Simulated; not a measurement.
**A failed many-body run on SnS (Pnma)**

A first try at the G0W0 gap of SnS (Pnma), what the program said, and an input that works.

Method: G0W0 on PBE, plane waves, PAW.

### 1. Starting point

The structure is orthorhombic, space group Pnma (No. 62). The conventional cell has a = 11.200 Å, b = 3.987 Å, c = 4.334 Å, α = 90.00°, β = 90.00°, γ = 90.00°. Nearest to Sn lie 3 S at 2.63 to 2.67 Å. Nearest to S lie 3 Sn at 2.63 to 2.67 Å. Farther neighbours and most contacts between anions are not listed.

The cell and positions come from the Crystallography Open Database and are kept as given unless a step says otherwise. The default PAW set here is soft_2. Its files were made with PBE.

### 2. First try

Contents of input.yaml:

```yaml
crystal:
  lattice:
    - [11.2, 0.0, 0.0]
    - [0.0, 3.987, 0.0]
    - [0.0, 0.0, 4.334]
  atoms:
    - { symbol: Sn, position: [0.1194, 0.25, 0.1198] }
    - { symbol: Sn, position: [0.3806, 0.75, 0.6198] }
    - { symbol: Sn, position: [0.6194, 0.25, 0.3802] }
    - { symbol: Sn, position: [0.8806, 0.75, 0.8802] }
    - { symbol: S, position: [0.8508, 0.25, 0.4793] }
    - { symbol: S, position: [0.6492, 0.75, 0.9793] }
    - { symbol: S, position: [0.3508, 0.25, 0.0207] }
    - { symbol: S, position: [0.1492, 0.75, 0.5207] }
kpoints:
  mp_grid: { grid: [2, 4, 4] }
hamiltonian:
  xc: pbe
scf:
  occupations: { method: fixed }
gw:
  n_empty_bands: 4
  ecut_chi: 40
  qp_bands: [v2, c2]
  qp_kpoints: band_edges
  screening: { model: contour_deformation }
```

Run with:

```
dft run input.yaml --threads 3 --pin off --max-ram 92160MiB --backend cuda --events-out ev --progress --plain --runs-dir out --devices 1 --max-vram 13GiB
```

Numbers of over 12 decimals in the logs are rounded to 6 here.

The log of the run:

```text
GPUs: using 1 of 1 available (devices: 1).
Engine: dft, x86_64-unknown-linux-gnu
Pseudopotentials: kind: paw
Pseudopotential: Sn, paw, valence charge 14, recommended cutoff 420 eV (normal), Sn.paw
Pseudopotential: S, paw, valence charge 6, recommended cutoff 420 eV (normal), S.paw
Functional definition: PBE
  parameter kappa = 0.804
  parameter beta = 0.066725
  exchange = pbe_x(kappa = kappa, mu = beta*pi^2/3)
  correlation = pbe_c(beta = beta)
device memory: the entry about to start is reckoned to put 2.6 GiB on a device that reports 49.8 GiB free (of which the cap on the GPU budget leaves the run 13.0 GiB)
GPU FFT provider: cuFFT
GPU libraries: cuBLAS 13.8.2, cuFFT 12.4.0, cuSOLVER 12.3.4
Crystal: 8 atoms, lattice volume = 193.532 Å³
Basis set: ecut = 420 eV, 3783 PW (Γ)
Bands: 48, of which v1, the nominal top of the filled ones, is band 40 counted from 1 (39 counted from 0)
Symmetry: 8 space group operations
Space group: Pnma (ITA 62), of the structure as read, at distance tolerance 5.8e-5 Å
k-points: 18 of 32
Non-local potential: Sn, projectors of the file, l = 0: 2, l = 1: 2, l = 2: 2, l = 3: 2
Non-local potential: S, projectors of the file, l = 0: 2, l = 1: 2, l = 2: 2
PAW form: soft (Blöchl's): semilocal exchange-correlation on the pseudo side does not see the compensation charge
PAW one-centre angular grid: Sn, 590 points (default); XC on 64 Gauss nodes
PAW one-centre angular grid: S, 110 points (default); XC on 64 Gauss nodes
Initial density: superposition of atomic densities (neutral atoms: chi_scale 0, normalization atom), corrected by the library's trained network
Initial wavefunctions: pseudopotential atomic-orbital guess
GPU buffer pool allocated for 60750 grid points (all kernels)
GPU transforms: local potential and band sums: pruned to the plane-wave sphere, on 75×27×30
Functional: x = pbe(κ = 0.804, μ = 0.219515), c = pbe(β = 0.066725)
SCF iter   1: F=—  HF=-27708.697787 eV  |F-HF|=—  |Δ(HF+E_count)|=         —  Δρ=1.55e-3  dr2=6.80e-3  ethr=1.77e-3  ⟨swp⟩=4.7  Hψ=2938  notcnv=0  defer=99
preconditioner: auto → Resta (q_TF=auto, 2.355 Å⁻¹)  ε∞=3.2  [insulator: Δε(μ)=0.979 eV  Ē_g=16.259 eV  n_scr=48 (ndim 8)  ℏωp=23.9 eV  f_vac=0.000  ε∞_Penn≈3.2]
SCF iter   2: F=—  HF=-27708.694320 eV  |F-HF|=—  |Δ(HF+E_count)|=   3.47e-3  Δρ=6.71e-4  dr2=5.91e-4  ethr=8.50e-6  ⟨swp⟩=2.7  Hψ=1795  notcnv=0  defer=103
SCF iter   3: F=—  HF=-27708.694637 eV  |F-HF|=—  |Δ(HF+E_count)|=   3.17e-4  Δρ=3.49e-4  dr2=1.49e-4  ethr=7.39e-7  ⟨swp⟩=2.6  Hψ=1565  notcnv=0  defer=103
SCF iter   4: F=—  HF=-27708.694839 eV  |F-HF|=—  |Δ(HF+E_count)|=   2.02e-4  Δρ=6.57e-5  dr2=6.67e-6  ethr=1.87e-7  ⟨swp⟩=2.0  Hψ=1121  notcnv=0  defer=80
SCF iter   5: F=—  HF=-27708.694846 eV  |F-HF|=—  |Δ(HF+E_count)|=   7.46e-6  Δρ=1.12e-5  dr2=1.91e-7  ethr=8.34e-9  ⟨swp⟩=2.5  Hψ=1353  notcnv=0  defer=64
SCF iter   6: F=-27708.694846 eV  HF=-27708.694846 eV  |F-HF|=3.04e-9  |Δ(HF+E_count)|=   1.77e-7  Δρ=3.09e-6  dr2=1.56e-8  ethr=1.25e-10  ⟨swp⟩=10.6  Hψ=3367  notcnv=0
SCF 1 converged in 6 iterations: F = -27708.694846 eV  dr2 = 1.56e-8
[...]
device memory: the entry about to start is reckoned to put 3.2 GiB (of the 3.3 GiB reckoned in all, the device holds 0.1 GiB already) on a device that reports 45.8 GiB free (of which the cap on the GPU budget leaves the run 12.9 GiB)
NSCF: frozen V_eff on 18 k-points
[...]
device memory: the entry about to start is reckoned to put 2.4 GiB on a device that reports 45.4 GiB free (of which the cap on the GPU budget leaves the run 13.0 GiB)
NSCF: frozen V_eff on 18 k-points
G₀W₀ screening: q 1/18
[... further progress lines ...]
SCF converged after 6 iterations
Free energy (F): -27708.694846 eV
Harris-Foulkes:  -27708.694846 eV  (|F-HF|=3.04e-9)
Internal energy: -27708.694846 eV  (E = F + TS)
E sigma→0 (E₀):  -27708.694846 eV
Fermi energy:    8.232163 eV
[...]
gw.qp_kpoints: band_edges: 12 of 18 stored k-points solved, in 2 passes; an edge of the gap read off the rows below is read off those points alone
    valence top: of the k-points left out ik 10 came nearest to being solved in a further pass, in band 39 (counted from 1, as in the quasiparticle table): it holds the edge there only if its correction is more favourable than any solved in that band by at least 0.689 eV; those differ by 0.601 eV
    conduction bottom: of the k-points left out ik 5 came nearest to being solved in a further pass, in band 41 (counted from 1, as in the quasiparticle table): it holds the edge there only if its correction is more favourable than any solved in that band by at least 0.640 eV; those differ by 0.444 eV
  `?` marks the rows in doubt; gw_qp.tsv's column doubts and the gw_qp event give each row's grounds
    ik  band        ε_KS         Σx   Σc(E_QP)       V_xc       Z   E_QP_lin       E_QP  E_QP is
     0    39      7.4820   -16.8428     2.6983   -14.7604  0.7360     8.0858     8.0979  root
     0    40      7.7446   -16.7957     2.5149   -15.0590  0.7470     8.5061     8.5228  root
     0    41      9.2216    -8.2328    -1.5975   -11.7273  0.8142    11.2130    11.1185  root
     0    42     11.2101    -6.8479    -1.8764   -11.0023  0.8141    13.5711    13.4880  root
     1    39      7.7107   -16.3673     2.3355   -14.8733  0.7525     8.5337     8.5521  root
     1    40      8.0019   -16.5083     2.1624   -15.3126  0.7615     8.9476     8.9687  root
     1    41      9.6840    -8.4111    -1.6189   -12.1286  0.8180    11.9130    11.7827  root ?
     1    42      9.7823    -8.7101    -1.6072   -12.3099  0.8154    11.8903    11.7749  root ?
     2    39      8.1938   -15.5820     1.8005   -14.9979  0.7769     9.3830     9.4103  root
     2    40      8.1938   -15.5820     1.8005   -14.9979  0.7769     9.3830     9.4103  root
     2    41      9.7886    -9.1846    -1.5540   -12.7018  0.8114    11.8648    11.7519  root ?
     2    42      9.7886    -9.1846    -1.5540   -12.7018  0.8114    11.8648    11.7519  root ?
     3    39      7.4974   -15.9076     2.3764   -14.3510  0.7506     8.2980     8.3172  root
     3    40      8.0349   -16.3869     2.0963   -15.3693  0.7730     9.0889     9.1135  root
     3    41      9.4510    -8.4701    -1.6044   -11.9069  0.8079    11.3765    11.2834  root
     3    42      9.7129    -8.1631    -1.6226   -11.9076  0.8217    11.9640    11.8348  root ?
     4    39      7.4033   -15.7993     2.3453   -14.2826  0.7533     8.2125     8.2319  root
     4    40      7.6588   -16.2160     2.3451   -14.7400  0.7582     8.5082     8.5279  root
     4    41      9.5633    -9.0491    -1.5949   -12.6937  0.8149    11.7261    11.6131  root ?
     4    42     10.1649    -8.2038    -1.7480   -12.0207  0.8124    12.3647    12.2338  root ?
     6    39      7.3469   -16.1488     2.4008   -14.5129  0.7522     8.0950     8.1119  root
[...]
6    41      9.5514    -8.1889    -1.6894   -11.7260  0.8074    11.5013    11.3991  root ?
     6    42      9.5514    -8.1889    -1.6894   -11.7260  0.8074    11.5013    11.3991  root ?
[...]
7    41      9.7138    -8.8822    -1.6677   -12.4426  0.8063    11.7128    11.6064  root ?
     7    42      9.7138    -8.8822    -1.6677   -12.4426  0.8063    11.7128    11.6064  root ?
[...]
11    41      9.7455    -8.9270    -1.5765   -12.4477  0.8091    11.8041    11.6898  root ?
    11    42      9.7455    -8.9270    -1.5765   -12.4477  0.8091    11.8041    11.6898  root ?
[...]
12    40      7.7527   -16.3180     2.3058   -14.8966  0.7577     8.6174     8.6371  root
    12    41     10.0790    -8.7970    -1.6935   -12.4266  0.8025    12.1268    12.0151  root ?
    12    42     10.0790    -8.7970    -1.6935   -12.4266  0.8025    12.1268    12.0151  root ?
    13    39      7.6604   -16.3927     2.4036   -14.8038  0.7539     8.4572     8.4750  root
    13    40      7.6604   -16.3927     2.4036   -14.8038  0.7539     8.4572     8.4750  root
    13    41     10.3453    -9.0550    -1.7493   -12.9598  0.8062    12.6252    12.5008  root ?
    13    42     10.3453    -9.0550    -1.7493   -12.9598  0.8062    12.6252    12.5008  root ?
    15    39      7.1934   -15.4274     2.2807   -13.9044  0.7498     7.9345     7.9512  root
    15    40      7.1934   -15.4274     2.2807   -13.9044  0.7498     7.9345     7.9512  root
    15    41      9.9287    -9.4222    -1.6316   -13.0351  0.8048    12.0302    11.9100  root ?
    15    42      9.9287    -9.4222    -1.6316   -13.0351  0.8048    12.0302    11.9100  root ?
```

The job ended after 14 s (1 × NVIDIA H100 80GB HBM3 (shared by 6 runs) with 3 threads of AMD EPYC 7R13 (Zen 3), shared host; peak memory 1.1 GiB; 11 s of CPU time).

The column dr2 measures how far the density is from self-consistency, as an energy; F and HF (Harris–Foulkes) agree once it is small.

**What went wrong?**

The run ended normally, though the input holds a fault or crude settings.

The fault: four empty bands in G0W0. The sums over empty states are cut off almost at the gap, so screening and correlation are far from complete.

It printed a gap of 1.68 eV, which is an artefact of the settings.

### 3. A better input

Now the one-shot GW correction: screening in the RPA, then the self-energy of the levels asked for.

Changes to input.yaml since step 2:

```diff
@@ -21,4 +21,4 @@
 gw:
-  n_empty_bands: 4
-  ecut_chi: 40
+  n_empty_bands: 493
+  ecut_chi: 108
   qp_bands: [v2, c2]
```

The log of the run:

```text
GPUs: using 1 of 1 available (devices: 1).
[...]
GPU FFT provider: cuFFT
GPU libraries: cuBLAS 13.8.2, cuFFT 12.4.0, cuSOLVER 12.3.4
Crystal: 8 atoms, lattice volume = 193.532 Å³
Basis set: ecut = 420 eV, 3783 PW (Γ)
Bands: 48, of which v1, the nominal top of the filled ones, is band 40 counted from 1 (39 counted from 0)
[... 1 set-up line as in the run before ...]
[...]
k-points: 18 of 32
[...]
GPU buffer pool allocated for 60750 grid points (all kernels)
[...]
SCF iter   1: F=—  HF=-27708.697787 eV  |F-HF|=—  |Δ(HF+E_count)|=         —  Δρ=1.55e-3  dr2=6.80e-3  ethr=1.77e-3  ⟨swp⟩=4.7  Hψ=2938  notcnv=0  defer=99
[...]
SCF iter   6: F=-27708.694846 eV  HF=-27708.694846 eV  |F-HF|=3.04e-9  |Δ(HF+E_count)|=   1.77e-7  Δρ=3.09e-6  dr2=1.56e-8  ethr=1.25e-10  ⟨swp⟩=10.6  Hψ=3367  notcnv=0
SCF 1 converged in 6 iterations: F = -27708.694846 eV  dr2 = 1.56e-8
[...]
0    39      7.4820   -16.8428     1.7174   -14.7604  0.7350     7.1141     7.1170  root
     0    40      7.7446   -16.7957     1.4150   -15.0590  0.7397     7.4209     7.4229  root
     0    41      9.2216    -8.2328    -3.4552   -11.7273  0.7775     9.2609     9.2608  root
     0    42     11.2101    -6.8479    -4.1265   -11.0023  0.7641    11.2380    11.2379  root
     1    39      7.7107   -16.3673     1.1813   -14.8733  0.7440     7.3962     7.3980  root
     1    40      8.0019   -16.5083     0.9077   -15.3126  0.7485     7.7126     7.7139  root
     1    41      9.6840    -8.4111    -3.6314   -12.1286  0.7731     9.7703     9.7701  root
     1    42      9.7823    -8.7101    -3.5513   -12.3099  0.7735     9.8308     9.8308  root
[...]
15    39      7.1934   -15.4274     1.1363   -13.9044  0.7478     6.8038     6.8068  root
    15    40      7.1934   -15.4274     1.1363   -13.9044  0.7478     6.8038     6.8068  root
    15    41      9.9287    -9.4222    -3.5346   -13.0351  0.7666    10.0071    10.0070  root
    15    42      9.9287    -9.4222    -3.5346   -13.0351  0.7666    10.0071    10.0070  root
[key lines of the parts left out:]
SCF converged after 6 iterations
Free energy (F): -27708.694846 eV
Fermi energy:    8.232163 eV
```

The job ended after 30 s (1 × NVIDIA H100 80GB HBM3 (shared by 6 runs) with 3 threads; peak memory 2.5 GiB; 48 s of CPU time).

This step gave:

* bands summed: 533
* RPA ε∞ on this mesh (eigenvalues): 12.52, 13.16, 17.38
* plane waves in the screening matrix: 491
* q-points in the mesh: 32
* G0W0 gap on the mesh: 1.282 eV
* k of the valence top: -0.5, 0, -0.5
* k of the conduction bottom: 0, 0, 0
* starting gap on the mesh: 0.9894 eV
* Z at the valence top: 0.7573
* Z at the conduction bottom: 0.7775
* least direct G0W0 gap on the computed points: 1.733 eV

The gap on the mesh goes from 0.99 eV to 1.28 eV, a correction of +0.29 eV. Between the two edge states, bare exchange in place of the xc potential would open the gap by 4.16 eV, and correlation takes back 3.87 eV.

### 4. Summary of results

| Quantity | Value |
| --- | --- |
| first try | converged after 14 s |
| better run | G0W0 gap on the mesh 1.28 eV (2×4×4 mesh, 493 empty bands, screening to 108 eV) |

What this shows: The second run differs in: empty bands and screening cutoff (eV). Bands and cutoff are finite, so the gap is not at the basis limit. The miss can reach some tenths of an eV and take either sign; the mesh is an error of its own. The 2×4×4 mesh is coarse for this cell (its supercell is 16 Å along the shortest edge). The RPA ε∞ on it, from the PBE start, is 12.52, 13.16 and 17.38; such meshes misread the long-range screening, most where the gap is narrow. The many-body steps are scalar-relativistic: spin-orbit coupling is not in them.

[Paths, hosts, dates, memory and timing lines, banners, echoed tables and standing remarks are left out of the program output.]

[Logs are printed without paths, hosts, clocks, repeated set-up lines and the standing remarks that a program may print on its own settings, such as how far it seeks lower states.]

[Runs of the session that timed out or met a known fault of the program may be left out.]

[Cells called generated may have been cut or substituted from an entry of the Crystallography Open Database or the Materials Project.]

[Hosts, paths, dates, database ids (printed as entryN), source tags and the programs' standing remarks are cut or masked in the printed files.]
